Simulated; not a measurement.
# Al (Fm-3m) as a conductor: channels at the Fermi level

Aim: how many channels does Al (Fm-3m) offer at the Fermi level, and how does that depend on direction?

Program: the unnamed code. Level of theory: unnamed-code plane-wave DFT, PBE, JTH PAW files; ballistic transport by layer matching (Landauer), zero bias. Results are calculated unless marked as measured.

## Step 1: Set-up

It takes space group Fm-3m (No. 225, cubic). The conventional cell has a = 4.050 Å, b = 4.050 Å, c = 4.050 Å, α = 90.00°, β = 90.00°, γ = 90.00°. Al has 12 Al at 2.86 Å nearest.

Structure file:

```cif
data_structure
_symmetry_space_group_name_H-M 'P 1'
_symmetry_Int_Tables_number 1
_cell_length_a 2.8635
_cell_length_b 2.8635
_cell_length_c 2.8635
_cell_angle_alpha 60.000
_cell_angle_beta 60.000
_cell_angle_gamma 60.000
_cell_volume 16.60
loop_
_atom_site_label
_atom_site_type_symbol
_atom_site_fract_x
_atom_site_fract_y
_atom_site_fract_z
_atom_site_occupancy
Al1 Al 0.00000 0.00000 0.00000 1
```

## Step 2: The bulk crystal

A single point of the primitive cell comes first: the pressure and the density of states show where the cell and the Fermi level stand, and the states by energy give velocity sums over the whole Fermi surface.

input.yaml

```yaml
crystal:
  lattice:
    - [0.0, 2.024805, 2.024805]
    - [2.024805, 0.0, 2.024805]
    - [2.024805, 2.024805, 0.0]
  atoms:
    - { symbol: Al, position: [0.0, 0.0, 0.0] }
hamiltonian:
  xc: pbe
  pseudopotentials: { kind: paw, source: jth }
scf:
  occupations: { method: fermi_dirac, width: 0.1 }
kpoints:
  mp_grid: { grid: [17, 17, 17] }
output:
  states_by_energy: { minimum_broadening: 0.025 }
  dos: { projected: false, e_range: [-8, 6], de: 0.05 }
  forces: true
  stress: true
  write_potential: true
  write_density: true
  volumetric_format: npy
  elf: true
```

Run with:

```console
$ dft run input.yaml --threads 2 --pin off --max-ram 4096MiB --backend cpu --events-out ev --progress --plain --runs-dir out
```

Numbers of over 12 decimals in the logs are rounded to 6 here.

Log:

```text
Warning: <dir> the checks of this Al dataset prove no rule for summing its radial tables, as where they were carried onto another mesh than they were made on, and Gregory's rule is taken, under which a leading mesh point left out moves its sums only by what lay on the interval it spanned. That does not make them correct, and they differ from Quantum ESPRESSO's on this file; a re-export a fraction of a mesh step off can move them. hamiltonian.pseudopotentials.radial_quadrature: simpson_from_first_knot sums it by `pw.x`'s rule; on a PAW file no value gives `pw.x`'s numbers. What more to know: hamiltonian.pseudopotentials.radial_quadrature, in the input reference
Engine: dft, aarch64-unknown-linux-gnu
Pseudopotentials: kind: paw
Pseudopotential: Al, paw, valence charge 3, recommended cutoff 570 eV (normal), Al.paw
Functional definition: PBE
  parameter kappa = 0.804
  parameter beta = 0.066725
  exchange = pbe_x(kappa = kappa, mu = beta*pi^2/3)
  correlation = pbe_c(beta = beta)
Crystal: 1 atoms, lattice volume = 16.603 Å³
Basis set: ecut = 570 eV, 531 PW (Γ), exchange–correlation on 48×48×48 points (8 copies of the dense FFT grid, shifted against one another)
Bands: 6, of which v1, the nominal top of the filled ones, is band 2 counted from 1 (1 counted from 0)
Symmetry: 48 space group operations
Space group: Fm-3m (ITA 225), of the structure as read, at distance tolerance 2.6e-5 Å
k-points: 165 of 4913
Non-local potential: Al, projectors of the file, l = 0: 2, l = 1: 2
PAW form: soft (Blöchl's): semilocal exchange-correlation on the pseudo side does not see the compensation charge
PAW one-centre angular grid: Al, 110 points (default); XC on 64 Gauss nodes
Initial density: superposition of atomic densities (chi_scale 0.1, normalization cell)
Initial wavefunctions: pseudopotential atomic-orbital guess
Functional: x = pbe(κ = 0.804, μ = 0.219515), c = pbe(β = 0.066725)
SCF iter   1: F=—  HF=-537.471773 eV  |F-HF|=—  |Δ(HF+E_count)|=         —  Δρ=2.17e-2  dr2=7.51e-2  ethr=3.10e-3  ⟨swp⟩=6.4  Hψ=11388  notcnv=0
preconditioner: auto → none  [metal: Δε(μ)=0.032 eV  Ē_g=13.194 eV  σ=0.100 eV  W_gap=0.08  n_scr=0 (ndim 8)  ℏωp=15.8 eV  f_vac=0.003  D(μ)=0.39/eV (n_scr^D=0)]
SCF iter   2: F=—  HF=-537.459858 eV  |F-HF|=—  |Δ(HF+E_count)|=   1.19e-2  Δρ=1.04e-2  dr2=1.71e-2  ethr=2.50e-3  ⟨swp⟩=1.0  Hψ=2315  notcnv=0
SCF iter   3: F=—  HF=-537.456145 eV  |F-HF|=—  |Δ(HF+E_count)|=   3.71e-3  Δρ=2.26e-4  dr2=8.40e-6  ethr=5.72e-4  ⟨swp⟩=1.0  Hψ=946  notcnv=0  defer=1
SCF iter   4: F=—  HF=-537.456127 eV  |F-HF|=—  |Δ(HF+E_count)|=   1.73e-5  Δρ=8.81e-5  dr2=1.36e-6  ethr=3.33e-9  ⟨swp⟩=14.7  Hψ=9340  notcnv=0
SCF iter   5: F=—  HF=-537.456127 eV  |F-HF|=—  |Δ(HF+E_count)|=   4.78e-7  Δρ=3.23e-5  dr2=1.83e-7  ethr=4.52e-8  ⟨swp⟩=1.0  Hψ=944  notcnv=0
SCF iter   6: F=-537.456127 eV  HF=-537.456127 eV  |F-HF|=5.60e-9  |Δ(HF+E_count)|=   8.34e-8  Δρ=7.53e-6  dr2=1.02e-8  ethr=3.33e-9  ⟨swp⟩=8.0  Hψ=3656  notcnv=0
SCF 1 converged in 6 iterations: F = -537.456127 eV  dr2 = 1.02e-8
  greatest PAW one-centre occupation: 0.202 electrons in one spin orbital (limit 2), on the Al atom at site 0 (counted from 0), in its partial waves of l = 0
NSCF: frozen V_eff on 8 k-points
SCF converged after 6 iterations
Free energy (F): -537.456127 eV
Harris-Foulkes:  -537.456127 eV  (|F-HF|=5.60e-9)
Internal energy: -537.443497 eV  (E = F + TS)
E sigma→0 (E₀):  -537.449812 eV
Entropy (-TS):   -0.012630 eV (-12.630 meV/atom)
Fermi energy:    7.864023 eV
--- Per-component energies (eV) ---
  E_band       = 10.394952
  E_kinetic    = 22.445971
  E_local      = 4.953336  (includes V_loc(G=0)·N_el)
  E_nonlocal   = 15.346955
  E_hartree    = 0.111603
  E_xc         = -29.088727
  E_vxc        = -29.956627  (∫ρ·V_xc dr)
  E_paw        = -477.849589  (= ΣΔE_a)
  E_vpaw       = -2.617921  (= ΣTr[D̂ρ^β])
  E_aug_tail   = 0.000006  (compensation charges beyond the density's cutoff)
  E_ewald      = -73.363052
  E_smearing   = -0.012630  (= −TS)
  E_closure    = 0.000000  (closes the sum)
  Σ components = -537.456127   (vs F -537.456127, Δ=0.00e0)
--- Forces (eV/Å), atoms counted from 1 ---
  atom   1  Al     0.00000000     0.00000000    -0.00000000
  max |Σ_I F_I| component: 7.45e-33 eV/Å
--- Stress (GPa, compression-positive) ---
       -0.603147      -0.000000       0.000000
       -0.000000      -0.603147      -0.000000
        0.000000      -0.000000      -0.603147
  P = ⅓ Tr σ = -0.6031 GPa (-6.031 kbar)
--- Band table (eV; the first three rows and the last of 165) ---
  k-point 0: bands = ["-3.2216", "20.4584", "20.4584", "20.4584", "21.8821", "21.8821"]
  k-point 1: bands = ["-3.1279", "18.8083", "20.1076", "20.1076", "22.3776", "22.3776"]
  k-point 2: bands = ["-2.8473", "16.4547", "19.5625", "19.5625", "22.5338", "23.3132"]
  k-point 164: bands = ["6.2956", "7.3141", "8.3993", "9.1945", "22.9493", "23.6564"]
```

Elapsed: 28 s, on 2 threads of Arm Neoverse V2, shared host; peak memory 0.61 GiB; 56 s of CPU time.

This step gave:

```yaml
free_energy: -537.4561 eV
energy_at_zero_smearing: -537.4498 eV
fermi_energy: 7.864 eV
pressure: -0.6031 GPa
```

The density of states has structure finer than the step of the table below, so its rows give means over 0.5 eV, whole bins alone (the curve runs from -8 to 6 eV). Peaks (eV: height): -4.80: 0.348, -3.55: 0.399, -3.00: 0.411, -1.55: 0.380, -0.55: 0.459, 5.60: 0.623.

Cut short of the highest computed levels, where the bands run out. The density of states by energy, zero at the Fermi level; means over each step:

```csv
energy (eV),density of states (states/eV a cell)
-7.5,0.225
-7.0,0.242
-6.5,0.257
-6.0,0.273
-5.5,0.289
-5.0,0.323
-4.5,0.323
-4.0,0.305
-3.5,0.353
-3.0,0.387
-2.5,0.377
-2.0,0.341
-1.5,0.341
-1.0,0.409
-0.5,0.406
0.0,0.365
0.5,0.429
1.0,0.439
1.5,0.422
2.0,0.444
2.5,0.462
3.0,0.472
3.5,0.478
4.0,0.497
4.5,0.508
5.0,0.549
5.5,0.593
```

ELF in the ac plane of the conventional cell at fractional y = 0.000, with atoms of Al within 0.2 Å of it. It is the smooth field of the valence electrons, not physical close to the nuclei.

Ten even steps from '0' (0.02) to '9' (0.61), each cell a mean:
```
01587543468741
35898655578974
68999877789997
78999987899988
66799854689876
45688511368754
34676300147753
34687410158754
55789743589865
77899976899987
78999887899998
46898766679985
13687544568851
01477533467630
```
Columns run along a (4.0 Å), rows up along c (4.0 Å), edges of the conventional cell, whose origin can differ from the input's. Atoms in or near the plane, at fractional coordinates: Al at (0.00, 0.00), Al at (0.50, 0.50).

Valence density in the ac plane of the conventional cell at fractional y = 0.000, with atoms of Al within 0.2 Å of it. It is the smooth field of the valence electrons, not physical close to the nuclei.

Values in e/Å³, 14 rows by 14 columns, each cell a mean:
```
 0.02  0.08  0.16  0.20  0.17  0.14  0.12  0.12  0.13  0.15  0.19  0.19  0.14  0.05
 0.12  0.15  0.20  0.20  0.18  0.16  0.14  0.14  0.15  0.16  0.19  0.21  0.18  0.14
 0.18  0.20  0.21  0.20  0.19  0.18  0.17  0.17  0.17  0.18  0.20  0.21  0.21  0.19
 0.18  0.19  0.19  0.20  0.20  0.20  0.20  0.19  0.20  0.20  0.20  0.20  0.19  0.19
 0.15  0.16  0.17  0.19  0.21  0.20  0.16  0.15  0.18  0.20  0.20  0.18  0.16  0.15
 0.13  0.13  0.16  0.19  0.20  0.15  0.08  0.06  0.11  0.18  0.20  0.17  0.15  0.13
 0.11  0.13  0.15  0.18  0.18  0.12  0.02 -0.02  0.06  0.15  0.19  0.17  0.14  0.12
 0.12  0.13  0.15  0.19  0.19  0.14  0.05  0.02  0.08  0.16  0.20  0.17  0.14  0.12
 0.14  0.15  0.16  0.19  0.21  0.18  0.14  0.12  0.15  0.20  0.20  0.18  0.16  0.14
 0.17  0.17  0.18  0.20  0.21  0.21  0.19  0.18  0.20  0.21  0.20  0.19  0.18  0.17
 0.19  0.20  0.20  0.20  0.20  0.19  0.19  0.18  0.19  0.19  0.20  0.20  0.20  0.20
 0.15  0.18  0.20  0.20  0.18  0.16  0.15  0.15  0.16  0.17  0.19  0.21  0.20  0.16
 0.06  0.11  0.18  0.20  0.17  0.15  0.13  0.13  0.13  0.16  0.19  0.20  0.15  0.08
-0.02  0.06  0.15  0.19  0.17  0.14  0.12  0.11  0.13  0.15  0.18  0.18  0.12  0.02
```
Columns run along a (4.0 Å), rows up along c (4.0 Å), edges of the conventional cell, whose origin can differ from the input's. Atoms in or near the plane, at fractional coordinates: Al at (0.00, 0.00), Al at (0.50, 0.50).

Electrostatic potential energy in the ac plane of the conventional cell at fractional y = 0.000, with atoms of Al within 0.2 Å of it. With pseudopotentials it is smooth inside the atoms' cores, unlike the true potential.

Values in eV, 14 rows by 14 columns, each cell a mean:
```
-127  -86  -22   -1    6    9   10   10   10    8    4   -6  -44 -111
 -57  -31   -7    2    7    8    9    9    9    8    5   -1  -14  -44
  -8   -4    1    5    7    7    6    6    6    7    6    3   -1   -6
   3    4    6    7    5    2   -1   -2    0    3    6    6    5    4
   8    8    8    6    1   -7  -22  -29  -15   -3    3    7    8    8
  10    9    8    4   -4  -31  -86 -104  -63  -15    0    6    9   10
  10   10    8    3   -8  -57 -127 -135 -104  -29   -2    6    9   10
  10   10    8    4   -6  -44 -111 -127  -86  -22   -1    6    9   10
   9    9    8    5   -1  -14  -44  -57  -31   -7    2    7    8    9
   6    6    7    6    3   -1   -6   -8   -4    1    5    7    7    6
  -2    0    3    6    6    5    4    3    4    6    7    5    2   -1
 -29  -15   -3    3    7    8    8    8    8    8    6    1   -7  -22
-104  -63  -15    0    6    9   10   10    9    8    4   -4  -31  -86
-135 -104  -29   -2    6    9   10   10   10    8    3   -8  -57 -127
```
Columns run along a (4.0 Å; values clipped at the 3rd and 97th percentile), rows up along c (4.0 Å), edges of the conventional cell, whose origin can differ from the input's. Atoms in or near the plane, at fractional coordinates: Al at (0.00, 0.00), Al at (0.50, 0.50).

The pressure of -0.60 GPa shows that this functional would shrink the cell, by an amount that the stiffness sets; the lattice is kept as given.

## Step 3: Current along the normal of (100)

The cell is set up so that its first two vectors span the (100) plane. A perfect crystal passes every channel, so the count of right-moving states at the Fermi level is the result. The mesh across the current, 28×28, is finer than the density's, because channels open and close sharply across the zone. Energies from -0.27 to 0.27 eV in steps of 0.036 eV cover the slope of the Fermi function at 300 K, so the program can form a conductance.

System of this step: Al. Symmetry: Fm-3m, No. 225, cubic system. Conventional cell: a = 4.050 Å, b = 4.050 Å, c = 4.050 Å, α = 90.00°, β = 90.00°, γ = 90.00°. Nearest to Al lie 12 Al at 2.86 Å. built on the (1 0 0) plane.

input.yaml, the sections that differ from step 2:

```yaml
crystal:
  lattice:
    - [2.8635066922, 0.0, 0.0]
    - [0.0, 2.8635066922, 0.0]
    - [0.0, 0.0, 4.04961]
  atoms:
    - { symbol: Al, position: [0.0, 0.0, 0.0] }
    - { symbol: Al, position: [0.5, 0.5, 0.5] }
kpoints:
  mp_grid: { grid: [14, 14, 10] }
output:
  transmission:
    leads: [[0, 0]]
    kmesh: [28, 28]
    e_range: [-0.27, 0.27]
    de: 0.036
# hamiltonian, scf: as in step 2
```

Log:

```text
[...]
Crystal: 2 atoms, lattice volume = 33.205 Å³
Basis set: ecut = 570 eV, 1055 PW (Γ)
Bands: 7, of which v1, the nominal top of the filled ones, is band 3 counted from 1 (2 counted from 0)
Symmetry: 32 space group operations
[...]
k-points: 216 of 1960
[...]
SCF iter   1: F=—  HF=-1074.936012 eV  |F-HF|=—  |Δ(HF+E_count)|=         —  Δρ=2.18e-2  dr2=1.52e-1  ethr=3.10e-3  ⟨swp⟩=8.4  Hψ=19455  notcnv=0
[...]
SCF iter   6: F=-1074.903543 eV  HF=-1074.903543 eV  |F-HF|=4.24e-10  |Δ(HF+E_count)|=   4.91e-8  Δρ=1.73e-6  dr2=1.06e-9  ethr=1.67e-9  ⟨swp⟩=4.6  Hψ=9032  notcnv=0
SCF 1 converged in 6 iterations: F = -1074.903543 eV  dr2 = 1.06e-9
[...]
transmission: 96 of 960 steps passed
transmission: 192 of 960 steps passed
[...]
transmission: 960 of 960 steps passed
SCF converged after 6 iterations
Free energy (F): -1074.903543 eV
[...]
Internal energy: -1074.875434 eV  (E = F + TS)
E sigma→0 (E₀):  -1074.889488 eV
Entropy (-TS):   -0.028109 eV (-14.055 meV/atom)
Fermi energy:    7.882324 eV
[...]
--- Band table (eV; the first three rows and the last of 216) ---
[...]
--- Transmission ---
  basis      : 97 plane waves across, 8 finite elements along
  points     : 120, standing for a mesh of 28 x 28
  filling    : by the input's occupations and mesh, since the crystals that have channels conduct as metals do. If one of these is a semiconductor, that mesh has misplaced its level
  energies   : 16 from -0.270000 to 0.270000 eV about the Fermi level, 0.036000 eV apart; the leads are filled to 0.000000 eV, and channels, transmission and decay are at 0.018000 eV
  crystal 0  : Al2, at the sites [0, 0], period 4.0496 Å: whole cells are its period
    offset         : up to 0.0000 Å between an atom of the period and one for which it stands
    filled         : 6.3 meV over the level at which it is neutral
    channels       : 1.613520e0 a spin
    conductance    : 1.5347e15 S/m² at 300 K; may be off by some 0.0 % by where its bands' edges are placed, 4.9 % from the k-mesh, 0.1 % from the distance to neutral
    slowest decay  : 0.0173 /Å at (0.5000, 0.4286)
```

Elapsed: 1.9 min, on 2 threads; peak memory 0.33 GiB; 2.1 min of CPU time.

Numbers from this step:

```
free energy                                : -1074.9035 eV
energy at zero smearing                    : -1074.8895 eV
Fermi energy                               : 7.882 eV
cell area                                  : 8.200 Å²
ballistic conductance of the lead          : 1.53e15 S/m²
estimated errors of the lead's conductance : 0, 4.9, 0.1 % (band edges, k-mesh, distance from neutral)
lead conductance per cell                  : 1.624 G₀
```

Per spin. Table of open channels, zone mean, lead by energy, zero at the Fermi level:

```csv
energy (eV),"open channels, zone mean, lead"
-0.270,1.54
-0.234,1.58
-0.198,1.57
-0.162,1.56
-0.126,1.58
-0.090,1.63
-0.054,1.62
-0.018,1.62
0.018,1.61
0.054,1.62
0.090,1.71
0.126,1.70
0.162,1.70
0.198,1.72
0.234,1.70
0.270,1.70
```

Open channels over k1 and k2. At -0.0180 eV from the Fermi level (the log's summary may quote the solved energy on the other side of it).

Ten even steps from '_' (0.86) to '@' (4.00), each cell a mean:
```
__@@@@..::--------------------------------------::..@@@@
@@++****--::--------::::::::::::::::::--------::--****++
++::::****==----....__________________....----==****::::
------..****..______________________________..****..----
----------__::______....----------....______::__--------
--------::______::__------------------__::______::------
--------________..__..................__..________------
------________----______________________----________----
------______..----______________________----..______----
------______------______________________------______----
------______------______________________------______----
------______------______________________------______----
------______::----______________________----::______----
------________----______________________----________----
--------________..______________________..________------
--------..______::__------------------__::______..------
----------__::______::::----------::::______::__--------
------..++==..__________..........__________..==++..----
==--..****++----__________________________----++****..--
@@--****==..--------..................--------..==****--
::@@%%--::--------------------------------------::--%%@@
##__@@##------------------------------------------##@@__
```
Columns: k1 (b1) from -0.5 to 0.464; rows upwards: k2 (b2) from -0.5 to 0.464.

K parallel (0, 0); listed up to 1.5 Å⁻¹. Table of Im kz of the slowest decaying states by energy, zero at the Fermi level:

```csv
energy (eV),decay 1 (Å⁻¹),decay 2 (Å⁻¹),decay 3 (Å⁻¹)
-0.270,1.22,1.36,-
-0.234,1.21,1.36,-
-0.198,1.21,1.35,-
-0.162,1.20,1.35,-
-0.126,1.20,1.34,-
-0.090,1.20,1.34,-
-0.054,1.19,1.33,1.50
-0.018,1.19,1.33,1.50
0.018,1.18,1.33,1.49
0.054,1.18,1.32,1.49
0.090,1.18,1.32,1.49
0.126,1.17,1.31,1.49
0.162,1.17,1.31,1.48
0.198,1.16,1.30,1.48
0.234,1.16,1.30,1.48
0.270,1.16,1.29,1.47
```

The program's largest error estimate for it is 4.9 %, from the k-mesh.

By hand: G/A = G0 N/A = 7.748×10⁻⁵ S × 1.624 / 8.200×10⁻²⁰ m² = 1.53×10¹⁵ S/m², with N the thermal mean of the channels per spin.

(Continued in part 2 of 2.)

[Logs are printed without paths, hosts, clocks, repeated set-up lines and the standing remarks that a program may print on its own settings, such as how far it seeks lower states.]

[Hosts, paths, dates, database ids (printed as entryN), source tags and the programs' standing remarks are cut or masked in the printed files.]
